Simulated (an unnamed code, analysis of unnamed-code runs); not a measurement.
# Where V_O (F centre) puts its levels in the gap of Li2O (Fm-3m)

Aim: at which Fermi levels does V_O (F centre) in Li2O (Fm-3m) change its charge? The model is a cell of 48 host atoms with 1 O taken out.

Calculated with the unnamed code; place-levels on LDA runs: charge-transition levels and formation energies with image-charge correction and potential alignment at the atomic sites.

## Step 1: Starting point

The cell holds 47 atoms: 32 Li and 15 O. Cell: a = 7.784 Å, b = 7.784 Å, c = 7.784 Å, α = 109.5°, β = 109.5°, γ = 109.5°. It derives from Li2O (space group Fm-3m). Nearest the centre at fractional (0.500, 0.250, 0.250): Li31 at 1.95 Å, Li5 at 1.95 Å, Li11 at 1.95 Å, Li14 at 1.95 Å, Li26 at 1.95 Å, Li25 at 1.95 Å, Li22 at 1.95 Å, Li10 at 1.95 Å.

Known beforehand: the electronic dielectric constant, 2.93, and the static one, 6.74, computed on the host (DFPT, PBEsol, on the LDA cell), and a cell off the functional's own equilibrium shifts the ionic part.

The cell's shortest repeat is 7.8 Å.

## Step 2: Charge states

Levels follow from differences of total energies between charge states, each relaxed by itself.

Each atom starts 0.05 Å or so off its site in a random direction: a symmetric start keeps its symmetry, and would miss off-centre moves and Jahn–Teller distortions. Forces are taken at the zone centre alone. The cell holds 1 electron fewer than the neutral one, with a uniform background that keeps it neutral on the whole. The electron count is odd, so at least one spin is unpaired; this run locks the moment at 1 μB.

One state's input; the others differ in charge, spin, start and seed, and in occupations where the table says so.

qp1_M1.relax_smeared/input.yaml

```yaml
crystal:
  lattice:
    - [-4.49390788, 4.49390788, 4.49390788]
    - [4.49390788, -4.49390788, 4.49390788]
    - [4.49390788, 4.49390788, -4.49390788]
  atoms:
    - { symbol: Li, position: [0.0, 0.0, 0.25] }
    - { symbol: Li, position: [0.0, 0.25, 0.0] }
    - { symbol: Li, position: [0.0, 0.5, 0.75] }
[... 2 atom lines left out ...]
    - { symbol: Li, position: [0.25, 0.25, 0.75] }
[... 4 atom lines left out ...]
    - { symbol: Li, position: [0.5, 0.5, 0.25] }
    - { symbol: Li, position: [0.5, 0.75, 0.0] }
[... 2 atom lines left out ...]
    - { symbol: Li, position: [0.75, 0.5, 0.0] }
[... 7 atom lines left out ...]
    - { symbol: Li, position: [0.25, 0.5, 0.0] }
[... 2 atom lines left out ...]
    - { symbol: Li, position: [0.5, 0.25, 0.0] }
    - { symbol: Li, position: [0.5, 0.5, 0.75] }
[... 4 atom lines left out ...]
    - { symbol: Li, position: [0.75, 0.75, 0.25] }
[... 1 atom line left out ...]
    - { symbol: O, position: [0.0, 0.25, 0.75] }
[... 1 atom line left out ...]
    - { symbol: O, position: [0.0, 0.75, 0.25] }
[... 1 atom line left out ...]
    - { symbol: O, position: [0.25, 0.25, 0.5] }
    - { symbol: O, position: [0.25, 0.5, 0.25] }
    - { symbol: O, position: [0.25, 0.75, 0.0] }
    - { symbol: O, position: [0.5, 0.0, 0.5] }
    - { symbol: O, position: [0.5, 0.25, 0.25] }
    - { symbol: O, position: [0.5, 0.5, 0.0] }
[... 1 atom line left out ...]
    - { symbol: O, position: [0.75, 0.0, 0.25] }
    - { symbol: O, position: [0.75, 0.25, 0.0] }
    - { symbol: O, position: [0.75, 0.5, 0.75] }
    - { symbol: O, position: [0.75, 0.75, 0.5] }
  supercell: [1, 1, 1]
  defects: [{ vacancy: 41 }]
total_charge: 1
basis:
  ecutwfc: 420
  xc_grid: 2
hamiltonian:
  xc: lda
kpoints:
  mp_grid: { grid: [1, 1, 1] }
magnetization:
  spin_polarized: true
  initial_magnetization: 1
  spin_locking: { lock_magnetization: hard }
scf:
  occupations: { method: fermi_dirac, width: 0.01 }
  max_iter: 80
output:
  forces: true
  charged_corrections: { epsilon: 2.93, static_epsilon: 6.74 }
relax:
  f_tol: 0.01
  max_steps: 80
  random_displacement: { amplitude: 0.05, seed: 7 }
checkpoint:
  write: "../qp1_M1.relax_smeared.run"
  compress: false
  write_wavefunctions: true
  write_every: 100000
```

Started as:

```bash
$ dft run input.yaml --threads 4 --pin off --max-ram 7536MiB --backend cpu --events-out ev --progress --plain --runs-dir out
```

The run of this state that the levels use, under LDA:

qp1_M1.point/input.yaml

```yaml
crystal:
  checkpoint: "../qp1_M1.relax_smeared.run"
  host: checkpoint
total_charge: 1
basis:
  ecutwfc: 420
  xc_grid: 2
hamiltonian:
  xc: lda
kpoints:
  mp_grid: { grid: [1, 1, 1] }
magnetization:
  spin_polarized: true
  initial_magnetization: 1
  spin_locking: { lock_magnetization: hard }
scf:
  occupations: { method: fermi_dirac, width: 0.01 }
  max_iter: 80
output:
  forces: true
  eigenvalues: true
  charged_corrections:
    epsilon: 2.93
    static_epsilon: 6.74
    defect_position: [0.5, 0.25, 0.25]
  eigenstates: { localisation: true }
  populations: true
  efg: {}
  band_densities: [{ bands: [v1, v1] }, { bands: [c1, c1] }]
  write_density: true
  write_potential: true
  volumetric_format: npy
  elf: true
checkpoint:
  write: "../qp1_M1.point.run"
  compress: false
  write_wavefunctions: false
  write_every: 100000
```

Relaxations under LDA at the zone centre alone; times on 4 threads of AMD EPYC 9R45, shared host:

```
charge  moment (μB)  occupations    outcome  steps  largest displacement against the far atoms (Å)   time
    +1            1  fermi-dirac  converged      5                                            0.17  3.9 s
     0            0  fermi-dirac  converged      4                                            0.10  1.9 s
```

Single points under LDA at the zone centre alone; times on 4 threads of AMD EPYC 9R45, shared host:

```
charge  moment (μB)  occupations    outcome   time
    +1            1  fermi-dirac  converged  3.9 s
     0            0  fermi-dirac  converged  0.8 s
```

Distances (Å) from the ideal centre to the nearest atoms after relaxation with LDA:

```
charge  moment (μB)       1.       2.       3.       4.       5.       6.
     0            0  Li 2.04  Li 2.04  Li 2.04  Li 2.04  Li 2.04  Li 2.04
    +1            1  Li 2.11  Li 2.11  Li 2.11  Li 2.12  Li 2.12  Li 2.12
```

## Step 3: place-levels, LDA

A charged cell interacts with its images and the background, and its potential has another zero than the host's. place-levels removes the first by a point-charge model, screened by the static dielectric constant since the ions have relaxed around the charge, and the second by comparing potentials at atoms far from the defect.

The host is a run of the defect-free crystal in the same cutoffs, grids and k-points, so that basis and sampling errors cancel in part in the differences. Its band edges come from a run of the primitive cell that searches the zone for them. Chemical potentials are energies per atom of O (O2 molecule), run with the same functional and cutoff.

levels.point.yaml

```yaml
host:
  run: host.point.run
  levels_from: { run: edges.point.run }
states: [qp1_M1.point.run, q0.point.run]
geometry_from:
  qp1_M1.point.run: qp1_M1.relax_smeared.run
  q0.point.run: q0.relax_smeared.run
chemical_potentials:
  O:
    energy: -552.351713
    dataset: "<sha256 of the dataset>"
epsilon: 2.93
static_epsilon: 6.74
vertical:
  - { from: qp1_M1.point.run, to: qp1_M1.point_neutral.run }
```

Started as:

```bash
$ dft place-levels levels.point.yaml -- --threads 4 --pin off --max-ram 7536MiB
```

Numbers of over 12 decimals in the logs are rounded to 6 here.

What it wrote:

```text
[... repeated set-up lines and file paths are left out, and long positions are rounded to six places ...]
(+1/0) 2.232 eV above the valence edge, 2.727 eV under the conduction edge
formation energy of charge +1: +4.593 eV with the Fermi level at the valence edge
formation energy of charge 0: +6.825 eV with the Fermi level at the valence edge
vertical +1 to 0: no energy, since no alignment is typed
  the change from vertical[0].from (qp1_M1.point.run) to vertical[0].to (qp1_M1.point_neutral.run): by its potential at epsilon 2.93 it stands at 0.499 0.250 0.250, with an rms radius of about 1.8 Å (1.0 1.0 1.0 Å across the planes of the cell's vectors); [...]
  edges by lda of host.levels_from (edges.point.run), its mesh sampled to repeats of 34.95 Å (the valence edge -0.038 eV and the conduction edge -0.007 eV from those of the host's own run), gap 4.959 eV; the host is sampled to repeats of 7.78 Å
  the defect's cells are sampled to repeats of 7.78 Å, like sampling
  charge +1: -14836.3540 eV with its correction of +0.197 eV, at epsilon 6.74, aligned at sites: -0.2356 eV, mean over 3 atomic sites at or beyond 3.89 Å from the defect at [0.5000, 0.2500, 0.2500], with +0.000000 for the charge's moments and without [...]
  charge 0: +0.000 eV for its dipole among its images, +0.000 omitted
  of states[0] (qp1_M1.point.run): its only k-point is the zone centre, where a defect's energies can be off by tenths of an eV or more: see "From the zone centre to a mesh" in the quickstart; [...]
  of states[1] (q0.point.run): its only k-point is the zone centre, where a defect's energies can be off by tenths of an eV or more: see "From the zone centre to a mesh" in the quickstart; [...]
  of vertical[0].from (qp1_M1.point.run): its only k-point is the zone centre, where a defect's energies can be off by tenths of an eV or more: see "From the zone centre to a mesh" in the quickstart
  of vertical[0].to (qp1_M1.point_neutral.run): its only k-point is the zone centre, where a defect's energies can be off by tenths of an eV or more: see "From the zone centre to a mesh" in the quickstart
```

Elapsed: 0.11 s, on 4 threads of AMD EPYC 9R45, shared host.

Levels between the charges placed, in eV above the valence top:

```
     gap (eV)  (+1/0)
LDA      4.96    2.23
```

Corrections by state:

```
charge  moment (μB)  image terms and alignment (eV)  band filling (eV)  ε used  over the lowest of its charge, as the program ranks them, band filling apart (eV)
    +1          1.0                           0.197                  -    6.74                                                                              0.000
     0          0.0                           0.000                  -       -                                                                              0.000
```

The charged structures listed were also run neutral, and place-levels reads from each pair, by the potential or the spins, how wide the charge is by which they differ; that can be the carrier of either run.

```
charge  rms radius (Å)  spread where it is widest against the cell (Å)  wide from (Å)  reading
    +1             1.8                                            1.05           1.10   narrow
```

The neutral runs of these pairs need not share the spin of the lowest neutral state, and very wide values only mean spread over the cell.

From the program's caveats on the states, each cut to its opening words:

- charge +1 (1 μB), 0: its only k-point is the zone centre, where a defect's energies can be off by tenths of an eV or more
- charge +1 (1 μB), 0: its alignment with the host at atomic sites is doubtful: the cell is too small to show whether the defect's potential has decayed: take a larger one

Chemical potentials of the elements' reference phases, run alike. Formation energy by charge state (elemental references; gap 4.96 eV):

```
charge  at valence top (eV)  at conduction bottom (eV)  correction included (eV)
    +1                 4.59                       9.55                      0.20
     0                 6.83                       6.83                      0.00
```

Fermi level (eV), lowest formation energy (eV) and a bar from the least value:
```
     0.00       4.59 
     0.45       5.04 ######
     0.90       5.49 ############
     1.35       5.94 ##################
     1.80       6.40 ########################
     2.25       6.83 ##############################
     2.71       6.83 ##############################
     3.16       6.83 ##############################
     3.61       6.83 ##############################
     4.06       6.83 ##############################
     4.51       6.83 ##############################
     4.96       6.83 ##############################
```

## Step 4: Summary of results

```
gap of the host                                                             : 4.96 eV (LDA)
level (plus 1/0)                                                            : 2.23 eV above the valence top
lowest of the charges placed, just above the valence top (0.02 eV)          : +1
lowest of the charges placed, just below the conduction bottom (0.02 eV)    : 0
lowest formation energy at mid-gap of the charges run, elemental references : 6.83 eV
```

In words: Of the charges placed (0 and +1), the lowest changes at 2.23 eV (+1/0) above the valence top, in a gap of 4.96 eV. Charges above +1 and below 0 were not placed, so these runs say nothing of levels that involve them. States placed: +1 at 1 μB; 0 at 0 μB. Other spin states or structures, where not listed, weren't placed. The program doubts the alignment of potentials for at least one state, a sign that the cell is small. What this leaves open: sampling at the zone centre alone can move energies of charged and open-shell states by tenths of an eV or more in cells of this size; the images are only 7.8 Å apart; LDA makes the gap too small and tends to spread out bound carriers; where a gas molecule sets a chemical potential or the host's formation energy, its binding is uncorrected.

[Logs are printed without paths, hosts, clocks, repeated set-up lines and the standing remarks that a program may print on its own settings, such as how far it seeks lower states.]

[Hosts, paths, dates, database ids (printed as entryN), source tags and the programs' standing remarks are cut or masked in the printed files.]

[Where a table of states has a column of steps, it counts the stored structures, which are thinned; the runs took as many ionic steps or more.]

[A defect's name tells the site on which it was built; relaxed atoms can leave that site.]

[For some hosts the program warned that the k-mesh of the response run may be too coarse for force constants and the static dielectric constant; such warnings are not shown here.]
